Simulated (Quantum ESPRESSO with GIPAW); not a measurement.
# BaF2: telling polymorphs apart by 19F NMR

All values are calculated: GIPAW with PBEsol, plane-wave PAW files from pslibrary 1.0.0 recipes, without spin-orbit coupling (Quantum ESPRESSO with GIPAW, a patched development version). To turn shieldings into shifts, lines fitted to measured solids are used. 19F: δ = (90.6 − σ) / 1.258, zero at CFCl3, fitted to 14 measured values, from BaF2, BaLiF3, CdF2, InF3, K3YF6, KF, LiF, MgF2 and NaF and others, with a scatter of 7.1 ppm r.m.s. (CaF2 and ScF3 fall off this line, as semilocal functionals put their cations' empty d or f shells too low, and are left out), on σ without the shape term. Kinds of site that fitted badly were split off after the misses were seen, so the scatter is that of the points kept. Spans are on the shift scale, from tensors without the shape term.

Some cells are computed entries of the Materials Project and may be hypothetical forms.

3 structures of BaF2 from crystal databases, some of which may be hypothetical or stable only far from ambient conditions:

```csv
form,space group,atoms in the primitive cell,its edges (Å),geometry,F sites
A,Fm-3m (Frankdicksonite),3,"4.38, 4.38, 4.38",as given,bound to Ba4 (2 atoms)
B,Pnma,12,"6.71, 4.05, 7.98",atoms relaxed,bound to Ba4 (4 atoms); bound to Ba5 (4 atoms)
C,P6_3/mmc,6,"4.46, 4.46, 6.22",as given,bound to Ba5 (2 atoms); bound to Ba6 (2 atoms)
```

One of them gives these 19F lines:

```csv
δ_iso (ppm),relative area,span (ppm)
-30.2,1,0.0
```

Simulated spectrum, 19F MAS at 62.5 kHz, 9.4 T (376.7 MHz), lines broadened by 2 ppm; rigid lattice, with dipolar and J couplings left out: a single narrow line at -30.2 ppm.

Q: Which of the structures gives this set of lines?

Form A (Fm-3m). The calculated lines of all forms:

```csv
form,δ_iso (ppm),relative area,span (ppm)
A,-30.2,1,0.0
B,-12.7,1,70.6
B,-67.7,1,56.9
C,0.3,1,31.6
C,-95.7,1,13.2
```

What tells it apart: from B, the number of sites (1 against 2); from C, the number of sites (1 against 2).

Wall times in the study that this comes from, which may hold more runs than are used here (PBEsol, BaF2, cutoff 55 Ry), on shared hosts:

| program | run | atoms | k-mesh | hardware | wall time |
| --- | --- | --- | --- | --- | --- |
| Quantum ESPRESSO's pw.x | SCF | 6 | 5×5×3 | 4 MPI ranks of Arm Neoverse V1 | 21 s |
| Quantum ESPRESSO's gipaw.x | NMR shieldings | 6 | 5×5×3 | 4 MPI ranks of Arm Neoverse V1 | 2.2 min |
| Quantum ESPRESSO's pw.x | SCF | 12 | 3×5×3 | 4 MPI ranks of Arm Neoverse V2 | 57 s |
| Quantum ESPRESSO's gipaw.x | NMR shieldings | 12 | 3×5×3 | 4 MPI ranks of Arm Neoverse V2 | 10 min |
| Quantum ESPRESSO's pw.x | SCF | 3 | 5×5×5 | 4 MPI ranks of Arm Neoverse V1 | 6.3 s |
| Quantum ESPRESSO's gipaw.x | NMR shieldings | 3 | 5×5×5 | 4 MPI ranks of Arm Neoverse V1 | 37 s |

Each time is that of one step. Some steps read the files of earlier runs, which need not all be listed here.

[Logs are printed without paths, hosts, clocks, repeated set-up lines and the standing remarks that a program may print on its own settings, such as how far it seeks lower states.]

[Hosts, paths, dates, database ids (printed as entryN), source tags and the programs' standing remarks are cut or masked in the printed files.]

[This study's Quantum ESPRESSO runs used a patched development version (8.0dev).]
